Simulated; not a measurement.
# AlN (P6_3mc): Zn_Al, q = 0, part 3 of 3

Wanted: the geometry of Zn_Al at charge 0 in AlN (P6_3mc), and the states that it brings. We take a cell of 96 host atoms with 1 Al taken out and 1 Zn put in.

Plane-wave PAW DFT, PBE; relaxation and single points of a defect supercell.

So far. Step 3 (Single point on the relaxed structure): Under PBE at the zone centre alone, the highest filled state is spin down, spread over 11 of 96 atoms, and the lowest empty one, 0.16 eV above it, is spin down, spread over 13 of 96 atoms.

## Step 4: A variation

Level of this step: plane-wave DFT, PBE; single point of a neutral defect supercell on the structure relaxed with PBE, settings changed.

A result that moves with a numerical setting isn't converged in it, so settings are changed against the first run's last step.

Input file q0_M1.try0/input.yaml:

```yaml
crystal:
  lattice:
    - [9.39088498, 5.42182997, 0.0]
    - [-9.39088498, 5.42182997, 0.0]
    - [0.0, 0.0, 10.03558267]
  atoms:
    - { symbol: Al, position: [-5.037e-05, 0.1668581, 0.25007661] }
    - { symbol: Al, position: [0.1666979, 0.00010935, 0.25007749] }
    - { symbol: Al, position: [0.33299802, 0.33315755, 0.24987706] }
    - { symbol: Al, position: [-0.00019394, 0.33329913, 0.49990558] }
    - { symbol: Al, position: [0.16637357, 0.16653585, 0.49931083] }
    - { symbol: Al, position: [0.33314089, -3.097e-05, 0.49990534] }
    - { symbol: "N", position: [-0.00019287, 0.33330173, 0.19028625] }
    - { symbol: "N", position: [0.16636069, 0.16652116, 0.19059267] }
    - { symbol: "N", position: [0.33314096, -3.164e-05, 0.19028603] }
    - { symbol: "N", position: [0.0008911, 0.1683418, 0.44066744] }
    - { symbol: "N", position: [0.16817958, 0.00105398, 0.44066721] }
    - { symbol: "N", position: [0.33303654, 0.33319966, 0.44080063] }
    - { symbol: Al, position: [0.00017123, 0.16712974, 0.74966332] }
    - { symbol: Al, position: [0.1669673, 0.0003344, 0.74966122] }
    - { symbol: Al, position: [0.33315307, 0.33331677, 0.74932764] }
    - { symbol: Al, position: [-0.00019336, 0.33330261, 0.99977025] }
    - { symbol: Al, position: [0.1663642, 0.16652547, 0.99991233] }
    - { symbol: Al, position: [0.33313951, -3.318e-05, 0.9997693] }
    - { symbol: "N", position: [-0.000194, 0.33330262, 0.69091635] }
    - { symbol: "N", position: [0.1665297, 0.16669446, 0.69067042] }
    - { symbol: "N", position: [0.33313801, -2.961e-05, 0.69091555] }
    - { symbol: "N", position: [-1.158e-05, 0.16680268, 0.9405925] }
    - { symbol: "N", position: [0.16663989, 0.00014946, 0.94059191] }
    - { symbol: "N", position: [0.33305461, 0.33321622, 0.94055117] }
    - { symbol: Al, position: [-5.128e-05, 0.66663228, 0.24987167] }
    - { symbol: Al, position: [0.166251, 0.49988611, 0.25007929] }
    - { symbol: Al, position: [0.33300017, 0.83338333, 0.25007925] }
    - { symbol: Al, position: [0.0010943, 0.83428666, 0.49926589] }
    - { symbol: Al, position: [0.1665719, 0.66663308, 0.49930991] }
    - { symbol: Al, position: [0.33185479, 0.49966799, 0.49927015] }
    - { symbol: "N", position: [6.475e-05, 0.83325889, 0.19036133] }
    - { symbol: "N", position: [0.16658879, 0.66663504, 0.19059526] }
    - { symbol: "N", position: [0.33288169, 0.49966668, 0.19036319] }
    - { symbol: "N", position: [-9.266e-05, 0.66663637, 0.44079764] }
    - { symbol: "N", position: [0.16476445, 0.4993461, 0.44066814] }
    - { symbol: "N", position: [0.33205475, 0.83392385, 0.44066926] }
    - { symbol: Al, position: [-0.00020618, 0.66663558, 0.74932695] }
    - { symbol: Al, position: [0.16597689, 0.49983712, 0.74966406] }
    - { symbol: Al, position: [0.33277641, 0.83343283, 0.74966124] }
    - { symbol: Al, position: [0.00038159, 0.83346391, 0.99959645] }
    - { symbol: Al, position: [0.16658274, 0.66663602, 0.9999116] }
    - { symbol: Al, position: [0.33256198, 0.49955406, 0.99960114] }
    - { symbol: "N", position: [0.00059084, 0.83367087, 0.69082773] }
    - { symbol: "N", position: [0.16641196, 0.66663413, 0.69067055] }
    - { symbol: "N", position: [0.3323531, 0.49955302, 0.69082866] }
    - { symbol: "N", position: [-0.00010732, 0.66663417, 0.94055276] }
    - { symbol: "N", position: [0.16630785, 0.49998365, 0.94059131] }
    - { symbol: "N", position: [0.33295624, 0.83328529, 0.94058963] }
    - { symbol: Al, position: [0.49972639, 0.16641301, 0.25007968] }
    - { symbol: Al, position: [0.66647404, 0.00011192, 0.24987598] }
    - { symbol: Al, position: [0.83322073, 0.33315956, 0.25008] }
    - { symbol: Al, position: [0.49951038, 0.33201889, 0.49926899] }
    - { symbol: Al, position: [0.66647355, 0.16673253, 0.49931188] }
    - { symbol: Al, position: [0.83412734, 0.00125246, 0.49926744] }
    - { symbol: "N", position: [0.49950649, 0.33304389, 0.19036022] }
    - { symbol: "N", position: [0.66647436, 0.16674931, 0.19059357] }
    - { symbol: "N", position: [0.83309612, 0.00022401, 0.19036175] }
    - { symbol: "N", position: [0.49918324, 0.16492686, 0.44066788] }
    - { symbol: "N", position: [0.66647208, 6.949e-05, 0.44079992] }
    - { symbol: "N", position: [0.83376164, 0.33221592, 0.44066882] }
    - { symbol: Al, position: [0.49967902, 0.16614298, 0.74966475] }
    - { symbol: Al, position: [0.66647272, -4.597e-05, 0.74932949] }
    - { symbol: Al, position: [0.83326814, 0.33293699, 0.74966297] }
    - { symbol: Al, position: [0.49939355, 0.33272514, 0.99959914] }
    - { symbol: Al, position: [0.66647356, 0.16674289, 0.9999128] }
    - { symbol: Al, position: [0.83330227, 0.00054222, 0.99960063] }
    - { symbol: "N", position: [0.49938938, 0.33251495, 0.69082735] }
    - { symbol: "N", position: [0.66647165, 0.16657435, 0.69067062] }
    - { symbol: "N", position: [0.833509, 0.00075497, 0.69082958] }
    - { symbol: "N", position: [0.49982069, 0.16646682, 0.94059244] }
    - { symbol: "N", position: [0.66647241, 5.225e-05, 0.94055288] }
    - { symbol: "N", position: [0.83312421, 0.3331188, 0.94059103] }
    - { symbol: Al, position: [0.49963279, 0.66663539, 0.2501978] }
    - { symbol: Al, position: [0.66647353, 0.49978962, 0.2501965] }
    - { symbol: Al, position: [0.83332024, 0.83347795, 0.25019932] }
    - { symbol: Al, position: [0.49882347, 0.83360172, 0.49926815] }
    - { symbol: Zn, position: [0.66647456, 0.66663219, 0.49706689] }
    - { symbol: Al, position: [0.83343604, 0.49898012, 0.49926713] }
    - { symbol: "N", position: [0.49984949, 0.83360076, 0.19036133] }
    - { symbol: "N", position: [0.66647332, 0.66663357, 0.19028931] }
    - { symbol: "N", position: [0.83344202, 0.50001168, 0.19035957] }
    - { symbol: "N", position: [0.48982227, 0.66663421, 0.43885141] }
    - { symbol: "N", position: [0.66647196, 0.48998467, 0.43884896] }
    - { symbol: "N", position: [0.84311989, 0.84328252, 0.43885342] }
    - { symbol: Al, position: [0.49752154, 0.66663383, 0.74957746] }
    - { symbol: Al, position: [0.66647218, 0.49768612, 0.74957611] }
    - { symbol: Al, position: [0.83542308, 0.8355858, 0.74957283] }
    - { symbol: Al, position: [0.49964295, 0.83371282, 0.9996005] }
    - { symbol: Al, position: [0.66647152, 0.66663451, 0.99919287] }
    - { symbol: Al, position: [0.83355275, 0.49980519, 0.99959684] }
    - { symbol: "N", position: [0.4994362, 0.83371857, 0.69082898] }
    - { symbol: "N", position: [0.66646994, 0.66663321, 0.70473544] }
    - { symbol: "N", position: [0.83355412, 0.49959751, 0.69082728] }
    - { symbol: "N", position: [0.49916379, 0.66663478, 0.94138748] }
    - { symbol: "N", position: [0.66647326, 0.49932571, 0.94138468] }
    - { symbol: "N", position: [0.83378304, 0.83394242, 0.94138533] }
  host:
    repeats: [2, 2, 2]
    atoms:
      - { symbol: Al, position: [0.0, 0.33333333, 0.50021897] }
      - { symbol: Al, position: [0.33333333, 0.0, 0.50021897] }
      # ... 10 more atoms of the perfect host
basis:
  ecutwfc: 420
  xc_grid: 1
hamiltonian:
  xc: pbe
kpoints:
  mp_grid: { grid: [1, 1, 1] }
magnetization:
  spin_polarized: true
  initial_magnetization: 1
  spin_locking: { lock_magnetization: hard }
scf:
  occupations: { method: fermi_dirac, width: 0.01 }
  convergence: { dr2_threshold: 1.0e-06 }
  max_iter: 100
output:
  forces: true
  eigenvalues: true
  charged_corrections:
    epsilon: [4.48, 4.48, 4.7]
    static_epsilon: [8.29, 8.29, 9.84]
    defect_position: [0.666667, 0.666667, 0.500109]
```

The run is started by

```bash
> dft run input.yaml --threads 4 --pin off --max-ram 9420MiB --backend cpu --events-out ev --progress --plain --runs-dir out
```

Numbers of over 12 decimals in the logs are rounded to 6 here.

The program printed:

```text
[...]
Warning: scf.convergence.dr2_threshold = 1e-6 eV is looser than this run's default, which is 1e-7 eV or tighter. The error in the forces grows as the threshold's square root, so leave the key out unless less accurate forces are enough
[...]
Crystal: 96 atoms, lattice volume = 1021.939 Å³
Basis set: ecut = 420 eV, 20001 PW (Γ)
Bands: 293, of which v1, the nominal top of the filled ones, is band 197 counted from 1 (196 counted from 0)
Symmetry: 6 space group operations
[...]
k-points: 1
[...]
Starting moments: Σ|m| = 1 μB on 96 of 96 sites
[...]
SCF iter   1: F=—  HF=-47206.837261 eV  |F-HF|=—  |Δ(HF+E_count)|=         —  Δρ=6.80e-2 (↑6.80e-2 ↓6.69e-2)  dr2=2.29e2  dr2_m=1.68e-2  M=1.000 μB ∫|m|=1.004 μB  β_m=0.30  ethr=3.10e-3  ⟨swp⟩=6.0  Hψ=2572  notcnv=0  defer=23
[...]
SCF iter  13: F=-47140.708447 eV  HF=-47140.708447 eV  |F-HF|=1.56e-8  |Δ(HF+E_count)|=   1.03e-7  Δρ=8.61e-7 (↑7.68e-7 ↓8.61e-7)  dr2=2.37e-8  dr2_m=7.45e-10  M=1.000 μB ∫|m|=1.125 μB  ethr=4.66e-11  ⟨swp⟩=3.0  Hψ=1155  notcnv=0
SCF 1 converged in 13 iterations: F = -47140.708447 eV  dr2 = 2.37e-8
[...]
SCF converged after 13 iterations
[...]
Magnetization: 1.0000 μB (197.0000 up, 196.0000 down)
Absolute magnetization: 1.1317 μB (∫|ρ↑−ρ↓|, with the PAW one-centre terms)
[...]
Per-site moments (μB) at R_I (Å): [(5.355096319551798e-5, 0.784750), (5.355096319558032e-5, 0.784750), (6.317476193907088e-5, 0.784730), [... 93 left out ...]
Free energy (F): -47140.708447 eV
[...]
Internal energy: -47140.708371 eV  (E = F + TS)
E sigma→0 (E₀):  -47140.708409 eV
Entropy (-TS):   -0.000076 eV (-0.001 meV/atom)
Fermi energy:    7.137346 (↑ 9.017476, ↓ 7.137210) eV
[...]
--- Forces (eV/Å), atoms counted from 1 ---
  atom   1  Al     0.00006254     0.00021421    -0.00150689
  atom   2  Al    -0.00006254     0.00021421    -0.00150689
  [... 70 atoms left out ...]
  atom  73  Al     0.00214621     0.00123911    -0.00364329
  atom  74  Al    -0.00214621     0.00123911    -0.00364329
  atom  75  Al    -0.00000000    -0.00247823    -0.00364329
  [... 1 atom left out ...]
  atom  77  Zn    -0.00000000    -0.00000000    -0.00381931
  [... 4 atoms left out ...]
  atom  82  N     -0.00107959    -0.00062330     0.00017342
  atom  83  N      0.00107959    -0.00062330     0.00017342
  atom  84  N      0.00000000     0.00124661     0.00017342
  [... 1 atom left out ...]
  atom  86  Al     0.00093124    -0.00053765     0.00021163
  atom  87  Al     0.00000000     0.00107531     0.00021163
  [... 4 atoms left out ...]
  atom  92  N      0.00000000     0.00000000     0.00175585
  [... 4 atoms left out ...]
  max |Σ_I F_I| component: 7.92e-2 eV/Å
--- Band table (eV) ---
[...]
```

Wall time 50 s (4 threads of Arm Neoverse N1, shared host); peak memory 1.8 GiB.

The change under test: basis.xc_grid = 1 (was 2) and scf.convergence.dr2_threshold = 1e-06. Keys that steer the run, such as step limits, occupations and the start, can differ too, as the input shows.

The energy moves by -0.006 eV against the sound run on this structure.

From the caveats of place-levels on the PBE run of this state at the zone centre alone, each cut to its opening words:

- charge 0 (1 μB): its only k-point is the zone centre, where a defect's energies can be off by tenths of an eV or more
- charge 0 (1 μB): flagged: stability check not made

## Step 5: Outcome

```yaml
charge: 0
total_moment: 1.00 μB, locked in the input
energy_gained_in_the_first_finished_relaxation_of_this_state_as_set_up: 2.77 eV, from the randomly displaced start
largest_displacement_from_the_ideal_sites: 0.14 Å
neighbours_of_zn77: N 2.00, N 2.00, N 2.00, N 2.08, Al 3.07, Al 3.07, Al 3.07, N 3.08, Al 3.13, Al 3.13, Al 3.13 Å
move_of_zn77_off_its_site: 0.03 Å
highest_filled_state_at_the_first_k_point: spin down, spread over 11 of 96 atoms
lowest_empty_state_at_the_first_k_point: 0.16 eV above it, spin down, spread over 13 of 96 atoms
largest_moment_in_an_atom_s_sphere: 0.20 μB on N92
largest_contact_hyperfine_coupling: -22 MHz (67Zn, Zn77)
```

**Reading.** At charge 0 the cell relaxes by 2.77 eV from its start (a figure that depends in part on that start) in its first finished relaxation; after the last one (PBE) atoms stand up to 0.14 Å from the ideal sites; at the first k-point the highest filled state is spread over 11 of 96 atoms and the lowest empty one lies 0.16 eV above it. place-levels (PBE) holds charge 0 at 1 μB. The energy fell by 2.771 eV from the randomly displaced start; against the sites as typed, N92 ends farthest off, by 0.14 Å, once the mean shift is taken out. Keep in mind: sampling at the zone centre alone can move energies of charged and open-shell states by tenths of an eV or more in cells of this size; PBE makes the gap too small and tends to spread out bound carriers.

[Logs are printed without paths, hosts, clocks, repeated set-up lines and the standing remarks that a program may print on its own settings, such as how far it seeks lower states.]

[Hosts, paths, dates, database ids (printed as entryN), source tags and the programs' standing remarks are cut or masked in the printed files.]

[A defect's name tells the site on which it was built; relaxed atoms can leave that site.]

[For some hosts the program warned that the k-mesh of the response run may be too coarse for force constants and the static dielectric constant; such warnings are not shown here.]
